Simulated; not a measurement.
# Sr2CaMoO6: spectral function in the small cell's zone, part 3 of 4

How much of the parent's band structure survives the superstructure in Sr2CaMoO6?

DFT, LDA, plane-wave PAW, default files, scalar-relativistic (the session's first sound run).

So far, gap on the k-mesh (eV): step 2 (effective bands) 1.90.

## 3. With spin–orbit coupling

This step: DFT, LDA, plane-wave PAW, default files, with spin-orbit coupling.

Spin–orbit coupling splits and shifts levels of heavy atoms, so the bands are solved again with spinors.

File input.yaml:

```yaml
crystal:
  lattice:
    - [0.0, 4.176787, 4.176787]
    - [4.176787, 0.0, 4.176787]
    - [4.176787, 4.176787, 0.0]
  atoms:
    - { symbol: Mo, position: [0.0, 0.0, 0.0] }
    - { symbol: Sr, position: [0.75, 0.75, 0.75] }
    - { symbol: Sr, position: [0.25, 0.25, 0.25] }
    - { symbol: Ca, position: [0.5, 0.5, 0.5] }
    - { symbol: O, position: [0.232003, 0.767997, 0.767997] }
    - { symbol: O, position: [0.232003, 0.767997, 0.232003] }
    - { symbol: O, position: [0.767997, 0.232003, 0.232003] }
    - { symbol: O, position: [0.767997, 0.767997, 0.232003] }
    - { symbol: O, position: [0.232003, 0.232003, 0.767997] }
    - { symbol: O, position: [0.767997, 0.232003, 0.767997] }
kpoints:
  mp_grid: { grid: [6, 6, 6] }
scf:
  occupations: { method: fermi_dirac, width: 0.02 }
  n_extra_bands: 20
hamiltonian:
  xc: lda
  pseudopotentials: { kind: paw_fr }
output:
  forces: true
  stress: true
  eigenstates:
    kpoints:
      - [0.0, 0.0, 0.0]
      - [0.0625, 0.0, 0.0625]
      - [0.125, 0.0, 0.125]
      - [0.1875, 0.0, 0.1875]
      - [0.25, 0.0, 0.25]
      - [0.3125, 0.0, 0.3125]
      # [... 45 more points ...]
      - [-0.375, -0.375, 0.0]
      - [-0.4375, -0.4375, 0.0]
    e_range: [-12.0, 8.0]
    unfold: { supercell_matrix: [[0, 1, 1], [1, 0, 1], [1, 1, 0]] }
magnetization:
  noncollinear: true
  spin_orbit: true
```

The run is started by

```bash
> dft run input.yaml --threads 4 --pin off --max-ram 10240MiB --backend cpu --events-out ev --progress --plain --runs-dir out
```

Numbers of over 12 decimals in the logs are rounded to 6 here.

The log of the run:

```text
[...]
non-collinear run that drives no moment, with spin-orbit: no starting moment large enough to seed its density (crystal.atoms[].spin), no starting occupations that ask for one, no magnetisation constraint and no magnetic field, so the semilocal B_xc is pinned to zero
Crystal: 10 atoms, lattice volume = 145.733 Å³
Basis set: ecut = 420 eV, 2741 PW (Γ)
Bands: 100, of which v1, the nominal top of the filled ones, is band 80 counted from 1 (79 counted from 0)
Symmetry: 48 space group operations + 48 with time reversal
[...]
k-points: 16 of 216
Projection manifold: j_resolved (fully-relativistic pseudo-atomic orbitals)
[...]
SCF iter   1: F=—  HF=-16861.364974 eV  |F-HF|=—  |Δ(HF+E_count)|=         —  Δρ=1.06e-1  dr2=4.51e1  dr2_m=0.00e0 (ungated)  ethr=3.10e-3  |M|=0.00e0 ∫|m|=0.00e0 μB  |m|>n=0.0e0 m-floor=0.0e0 τ_xc=0.0e0  β_m=0.30  ⟨swp⟩=10.5  Hψ=4787  notcnv=0  defer=34
[...]
spin=Noncollinear: Resta preconditioning applied to the charge; magnetization (m_x, m_y, m_z) channels mix plain (no charge-response kernel on spin).
SCF iter   2: F=—  HF=-16852.651759 eV  |F-HF|=—  |Δ(HF+E_count)|=    8.71e0  Δρ=5.84e-2  dr2=1.17e1  dr2_m=0.00e0 (ungated)  ethr=3.10e-3  |M|=0.00e0 ∫|m|=0.00e0 μB  |m|>n=0.0e0 m-floor=0.0e0 τ_xc=0.0e0  β_m=0.45  ⟨swp⟩=4.8  Hψ=2045  notcnv=0  defer=226
[...]
SCF iter  11: F=-16849.893353 eV  HF=-16849.893353 eV  |F-HF|=4.42e-9  |Δ(HF+E_count)|=   1.88e-8  Δρ=2.55e-6  dr2=6.04e-9  dr2_m=0.00e0 (ungated)  ethr=1.23e-10  |M|=0.00e0 ∫|m|=0.00e0 μB  |m|>n=0.0e0 m-floor=0.0e0 τ_xc=0.0e0  ⟨swp⟩=2.4  Hψ=2628  notcnv=0
SCF 1 converged in 11 iterations: F = -16849.893353 eV  dr2 = 6.04e-9
[...]
NSCF: frozen V_eff on 53 k-points
SCF converged after 11 iterations
Magnetization: |M| = 0.0000 μB,  M = (+0.0000, +0.0000, +0.0000) μB
Absolute magnetization: 0.0000 μB (∫|m|)
  site 0: m = (+0.0000, +0.0000, +0.0000) μB, |m| = 0.0000 μB  (R = 0.80 Å)
  site 1: m = (+0.0000, +0.0000, +0.0000) μB, |m| = 0.0000 μB  (R = 1.22 Å)
  site 2: m = (+0.0000, +0.0000, +0.0000) μB, |m| = 0.0000 μB  (R = 1.22 Å)
  site 3: m = (+0.0000, +0.0000, +0.0000) μB, |m| = 0.0000 μB  (R = 0.92 Å)
  site 4: m = (+0.0000, +0.0000, +0.0000) μB, |m| = 0.0000 μB  (R = 0.80 Å)
  site 5: m = (+0.0000, +0.0000, +0.0000) μB, |m| = 0.0000 μB  (R = 0.80 Å)
  site 6: m = (+0.0000, +0.0000, +0.0000) μB, |m| = 0.0000 μB  (R = 0.80 Å)
  site 7: m = (+0.0000, +0.0000, +0.0000) μB, |m| = 0.0000 μB  (R = 0.80 Å)
  site 8: m = (+0.0000, +0.0000, +0.0000) μB, |m| = 0.0000 μB  (R = 0.80 Å)
  site 9: m = (+0.0000, +0.0000, +0.0000) μB, |m| = 0.0000 μB  (R = 0.80 Å)
Free energy (F): -16849.893353 eV
[...]
Internal energy: -16849.893353 eV  (E = F + TS)
E sigma→0 (E₀):  -16849.893353 eV
Fermi energy:    8.601524 eV
[...]
--- Forces (eV/Å), atoms counted from 1 ---
  atom   1  Mo    -0.00000000     0.00000000     0.00000000
  atom   2  Sr    -0.00000000     0.00000000     0.00000000
  atom   3  Sr     0.00000000    -0.00000000     0.00000000
  atom   4  Ca     0.00000000    -0.00000000     0.00000000
  atom   5  O      0.75699042     0.00000000     0.00000000
  atom   6  O      0.00000000    -0.75699042     0.00000000
  atom   7  O     -0.75699042    -0.00000000     0.00000000
  atom   8  O      0.00000000     0.00000000     0.75699042
  atom   9  O      0.00000000    -0.00000000    -0.75699042
  atom  10  O     -0.00000000     0.75699042     0.00000000
  max |Σ_I F_I| component: 5.61e-16 eV/Å
--- Stress (GPa, compression-positive) ---
      -11.143709      -0.000000       0.000000
       -0.000000     -11.143709       0.000000
       -0.000000       0.000000     -11.143709
  P = ⅓ Tr σ = -11.1437 GPa (-111.437 kbar)
--- Band table (eV; the first three rows and the last of 16) ---
  k-point 0: bands = [... 76 lower, 7.6519, 7.6519, 7.6519, 7.6519, 9.7181, 9.7181, 9.7181, 9.7181, ... 16 higher]
  k-point 1: bands = [... 76 lower, 7.5212, 7.5212, 7.5851, 7.5851, 9.8264, 9.8264, 9.8843, 9.8843, ... 16 higher]
  k-point 2: bands = [... 76 lower, 7.2450, 7.2450, 7.4362, 7.4362, 10.0025, 10.0025, 10.1442, 10.1442, ... 16 higher]
  k-point 15: bands = [... 76 lower, 6.9364, 6.9364, 7.4166, 7.4166, 9.8767, 9.8767, 10.4395, 10.4395, ... 16 higher]
```

It took 60 s on 4 threads of Intel Xeon Platinum 8488C (Sapphire Rapids), shared host; peak memory 1.6 GiB.

Numbers from this step:

```
free energy       : -16849.8934 eV
Fermi energy      : 8.602 eV
gap on the k-mesh : 1.893 eV
```

A(k,E), total over k along the path and E. Zero: valence-band maximum.

Ten even steps from '_' (0.0 eV⁻¹) to '@' (8.5 eV⁻¹), each cell a mean:
```
__::--++++**++--::--++--::__..::==++++----++****++----++--..
__..++==--..........::++..____==--..::====::____::==--::....
==++::________________..++==++::____________________________
::..______________________::..______________________________
______..::..........__________________________....______....
::--::......::..__..------::::------::..::::--::....::::..__
::........______..______..::..________....______............
____________________________________________________________
::......____..::::::......::::....::++****==..____==**==::::
@@##++++++**++======++**%%@@@@##**++--::::==++****--::======
--++##**++++++**********++--==**==::..____..--==++::__..==**
++++++++**++--::..::--++++++++++==::........--==++::........
__......::..::::::::::....____..::::::....::::..::....::::::
::::::::::--==========--::::::--==##%%@@@@%%**==--##@@##**==
______........::--::..______________....................::--
____________________________________________________________
____________________________________________________________
____________________________________________________________
____________________________________________________________
____________________________________________________________
____________________________________________________________
____________________________________________________________
```
Columns: k along the path (Å⁻¹) from 0 to 5.69 (not evenly spaced); rows upwards: E (eV) from -10.8 to 6.87.

Peaks of A(k,E) at the labelled points: for each region the eleven nearest the zero at most, each over 6 % of that point's highest, and the highest may be left out; weight and spread sum the levels within three half widths or 0.3 eV, so near peaks share levels. Peaks of the spectral function:

```
point  weight on  E (eV)  A (1/eV)  weight near the peak  rms spread of levels (eV)
    Γ      total   -4.13     3.511                 2.315                      0.172
    Γ      total   -2.11     10.11                  5.34                      0.065
    Γ      total   -1.03      12.7                 5.602                      0.008
    Γ      total   -0.41     10.91                 5.446                      0.114
    Γ      total    2.09     6.783                 3.416                      0.046
    Γ      total    4.31     5.009                 1.972                          0
    Γ      total    4.79     8.843                 3.983                          0
    X      total   -4.55     3.118                 1.809                      0.165
    X      total   -4.19     2.012                 1.809                      0.165
    X      total   -3.71      4.32                  2.71                      0.204
    X      total   -3.29     2.707                  2.71                      0.204
    X      total   -2.17     9.737                 5.138                       0.07
    X      total   -1.61     5.897                 4.629                      0.212
    X      total   -1.17     6.695                 3.163                      0.104
    X      total   -0.59     7.445                 3.344                      0.031
    X      total    1.89     2.505                 1.104                          0
    X      total    3.05     4.094                 2.063                      0.047
    X      total    6.13     7.297                 4.394                      0.098
    M      total   -4.53     6.416                 4.191                      0.168
    M      total   -4.21     4.599                 4.191                      0.168
    M      total   -3.73     5.395                  3.29                      0.203
    M      total   -3.31     3.135                  3.29                      0.203
    M      total   -2.13     2.279                 0.862                      0.057
    M      total   -1.39     9.287                 6.947                      0.149
    M      total   -1.17     8.724                 6.837                      0.144
    M      total   -0.61     2.485                 0.656                      0.031
    M      total   -0.07     4.362                 1.867                          0
    M      total    1.89     2.052                 0.896                          0
    M      total    3.05     3.826                 1.937                      0.047
    R      total   -4.07      14.7                 9.685                      0.166
    R      total   -2.11      1.43                  0.66                      0.066
    R      total   -1.01     1.314                 0.398                      0.008
    R      total   -0.01     12.16                 6.236                      0.116
    R      total    2.09     5.143                 2.584                      0.046
    R      total    6.05     12.48                 5.895                      0.009
```

Edge weights, by row:

| state (among the solved points) | E (eV) | k1 | k2 | k3 | weight |
| --- | --- | --- | --- | --- | --- |
| valence top | 0 | 0.5 | 0.5 | 0.5 | 0.932 |
| valence top | 0 | 0 | 0 | 0 | 0.068 |
| conduction bottom | 1.893 | 0 | 0 | 0.5 | 0.552 |
| conduction bottom | 1.893 | 0.5 | 0.5 | 0 | 0.448 |

Levels are drawn here with a half width of 0.15 eV, so heights of A(k,E) don't compare between steps with other widths.

Side by side:

| quantity | this run | base run | difference |
| --- | --- | --- | --- |
| gap on the k-mesh (eV) | 1.8929 | 1.8999 | -0.00701 |

At this level the gap is 1.89 eV on the k-mesh of the self-consistent run, which can miss the band edges. Forces of up to 0.76 eV/Å remain, so this geometry is not at rest at this level. At -11.1 GPa the cell is away from the equilibrium volume of this level: left free, it would shrink.

## 4. Other settings: basis.ecutwfc = "700 eV"

This step: DFT, LDA, plane-wave PAW, default files, scalar-relativistic; changed: basis.ecutwfc = "700 eV".

Some settings are changed to see whether the read-outs move.

input.yaml, the sections that differ from step 3:

```yaml
scf:
  occupations: { method: fermi_dirac, width: 0.02 }
  n_extra_bands: 10
hamiltonian:
  xc: lda
  pseudopotentials: { kind: paw }
output:
  forces: true
  stress: true
  eigenstates:
    kpoints:
      - [0.0, 0.0, 0.0]
      - [0.25, 0.0, 0.25]
      - [0.5, 0.0, 0.5]
      - [0.5, 0.25, -0.25]
      - [0.5, 0.5, 0.0]
      - [0.375, 0.375, -0.25]
      # [... 7 more points ...]
      - [-0.375, 0.25, -0.375]
      - [-0.25, -0.25, 0.0]
    e_range: [-12.0, 8.0]
    unfold: { supercell_matrix: [[0, 1, 1], [1, 0, 1], [1, 1, 0]] }
basis:
  ecutwfc: "700 eV"
# crystal, kpoints: as in step 3
# magnetization: removed
```

The log of the run:

```text
[...]
Crystal: 10 atoms, lattice volume = 145.733 Å³
Basis set: ecut = 700 eV, 6183 PW (Γ)
Bands: 50, of which v1, the nominal top of the filled ones, is band 40 counted from 1 (39 counted from 0)
Symmetry: 48 space group operations
[...]
k-points: 16 of 216
[...]
SCF iter   1: F=—  HF=-16847.683548 eV  |F-HF|=—  |Δ(HF+E_count)|=         —  Δρ=1.65e-2  dr2=3.75e-1  ethr=1.77e-3  ⟨swp⟩=9.8  Hψ=3930  notcnv=0  defer=4
[...]
SCF iter   6: F=-16847.596056 eV  HF=-16847.596056 eV  |F-HF|=2.29e-8  |Δ(HF+E_count)|=   3.77e-8  Δρ=6.44e-6  dr2=7.20e-8  ethr=1.25e-10  ⟨swp⟩=12.8  Hψ=4389  notcnv=0
SCF 1 converged in 6 iterations: F = -16847.596056 eV  dr2 = 7.20e-8
[...]
SCF converged after 6 iterations
Free energy (F): -16847.596056 eV
[...]
Internal energy: -16847.596056 eV  (E = F + TS)
E sigma→0 (E₀):  -16847.596056 eV
Fermi energy:    8.601596 eV
[...]
--- Forces (eV/Å), atoms counted from 1 ---
  atom   1  Mo     0.00000000    -0.00000000    -0.00000000
  atom   2  Sr    -0.00000000    -0.00000000    -0.00000000
  atom   3  Sr     0.00000000    -0.00000000     0.00000000
  atom   4  Ca     0.00000000    -0.00000000    -0.00000000
  atom   5  O      0.75718336     0.00000000    -0.00000000
  atom   6  O      0.00000000    -0.75718336    -0.00000000
  atom   7  O     -0.75718336    -0.00000000    -0.00000000
  atom   8  O      0.00000000    -0.00000000     0.75718336
  atom   9  O     -0.00000000     0.00000000    -0.75718336
  atom  10  O     -0.00000000     0.75718336    -0.00000000
  max |Σ_I F_I| component: 2.22e-16 eV/Å
--- Stress (GPa, compression-positive) ---
      -11.130332       0.000000       0.000000
        0.000000     -11.130332       0.000000
        0.000000      -0.000000     -11.130332
  P = ⅓ Tr σ = -11.1303 GPa (-111.303 kbar)
--- Band table (eV; the first three rows and the last of 16) ---
  k-point 0: bands = [... 36 lower, 7.2366, 7.6453, 7.6453, 7.6453, 9.7490, 9.7490, 9.7490, 11.9529, ... 6 higher]
  k-point 1: bands = [... 36 lower, 7.0942, 7.5145, 7.5145, 7.5843, 9.8449, 9.9158, 9.9158, 12.3574, ... 6 higher]
  k-point 2: bands = [... 36 lower, 6.8549, 7.2371, 7.2371, 7.4360, 10.0159, 10.1765, 10.1765, 13.1999, ... 6 higher]
  k-point 15: bands = [... 36 lower, 6.6636, 6.8738, 6.9356, 7.4171, 9.8796, 10.4431, 10.7056, 13.7533, ... 6 higher]
```

Wall time 5.5 s (4 threads); peak memory 0.87 GiB; 21 s of CPU time.

Numbers from this step:

- free energy: -16847.5961 eV
- pressure: -11.13 GPa
- gap on the k-mesh: 1.900 eV

[end of part 3 of 4]

[Logs are printed without paths, hosts, clocks, repeated set-up lines and the standing remarks that a program may print on its own settings, such as how far it seeks lower states.]

[Hosts, paths, dates, database ids (printed as entryN), source tags and the programs' standing remarks are cut or masked in the printed files.]

[Maps of the electrostatic potential energy from the program leave out the sawtooth potential of an applied field or a dipole correction, so their vacuum need not be flat; work functions include it.]
